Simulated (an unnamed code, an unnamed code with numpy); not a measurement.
## HfO2: Seebeck coefficient, 900 K against p-type doping, fitted and tested on a withheld row

System: HfO2, 1 Hf and 2 O in the cell, space group Fm-3m. Cell as run: a = 3.617, b = 3.617, c = 3.617 Å, angles 60.0, 60.0, 60.0°, 3 atoms. From the study “HfO2: band edges, effective masses and transport”.

Method: DFT LDA, scalar-relativistic, plane waves, PAW; PAW set soft_1 (unnamed code). Settings shared by all rows: cutoff 420 eV, Gaussian occupations. Semilocal functionals usually give gaps that are too small, and light masses that are too light along with them. Spin–orbit coupling is left out, which can shift and split bands of the heavier elements. The cell is held at the given size, where this functional leaves a pressure of -16.5 GPa; gaps, masses and elastic constants belong to that cell.

Boltzmann transport in rigid bands with a constant relaxation time, without phonon drag. Mean of the diagonal.

Computed values, one withheld:

```
p-type doping (cm⁻³)  Seebeck coefficient, 900 K (μV/K)
            1.000e17                              974.2
            1.000e18                                  ?
            3.000e18                              681.2
            1.000e19                              577.5
            3.000e19                              483.1
            1.000e20                              380.3
            3.000e20                              288.2
            1.000e21                              192.9
```

**Question.** What Seebeck coefficient, 900 K should the row at p-type doping = 1.000e18 cm⁻³ hold? Fit a suitable law to the other rows.

**Law.** For a non-degenerate semiconductor the Seebeck coefficient moves by (k/e) ln 10 = 198 μV/K for each decade of carriers, a straight line in log10 n. Only rows with |S| over 200 μV/K (a picked bound, near the onset of degeneracy) and past any maximum of |S| are used. In symbols, S = c0 + c1 log10 n, with Seebeck coefficient, 900 K in μV/K.

**Fit.** Least squares on 6 rows: the means are 19.0718 for log10 n and 564.083 for the value; the sums about the means are Sxx = 7.65163 and Sxy = -1511.38. So c1 = Sxy/Sxx = -197.524 and c0 = 564.083 − c1 × 19.0718 = 4331.22.

```csv
p-type doping (cm⁻³),log10 n,computed,fit,computed − fit
1.000e17,17,974.2,973.31,0.89
3.000e18,18.477,681.2,681.57,-0.37
1.000e19,19,577.5,578.26,-0.76
3.000e19,19.477,483.1,484.05,-0.95
1.000e20,20,380.3,380.74,-0.44
3.000e20,20.477,288.2,286.52,1.68
```

The slope is -198 μV/K a decade, 100 % of the non-degenerate 198.

**Prediction.** At p-type doping = 1.000e18 cm⁻³, log10 n = 18, so the law predicts 775.79 μV/K. The computed value is 775.8 μV/K, within one unit of its last digit of the prediction. The row lies between fitted rows, so this is an interpolation. The miss is of the size of the rounding of the printed values.

Measured cost of this study's runs, whether or not they are used above (unnamed code, LDA, HfO2, 3 atoms, cutoff 420 eV), all on 4 threads of Arm Neoverse V1, shared host:

| run | k-mesh | dense mesh | runs | wall time |
| --- | --- | --- | --- | --- |
| SCF | 6×6×6 | – | 1 | 0.53 s |
| SCF | 8×8×8 | – | 1 | 0.8 s |
| SCF, dense-mesh levels and bands, from a saved state | 8×8×8 | 14×14×14 | 1 | 1.5 s |
| SCF and states at listed k-points, from a saved state | 8×8×8 | – | 3 | 0.87 to 2.2 s each |

Each time is that of one step. Some steps read the files of earlier runs, which need not all be listed here.

[Launcher and loader lines and one remark on files are left out of these logs.]

[Logs are printed without paths, hosts, clocks, repeated set-up lines and the standing remarks that a program may print on its own settings, such as how far it seeks lower states.]

[Hosts, paths, dates, database ids (printed as entryN), source tags and the programs' standing remarks are cut or masked in the printed files.]
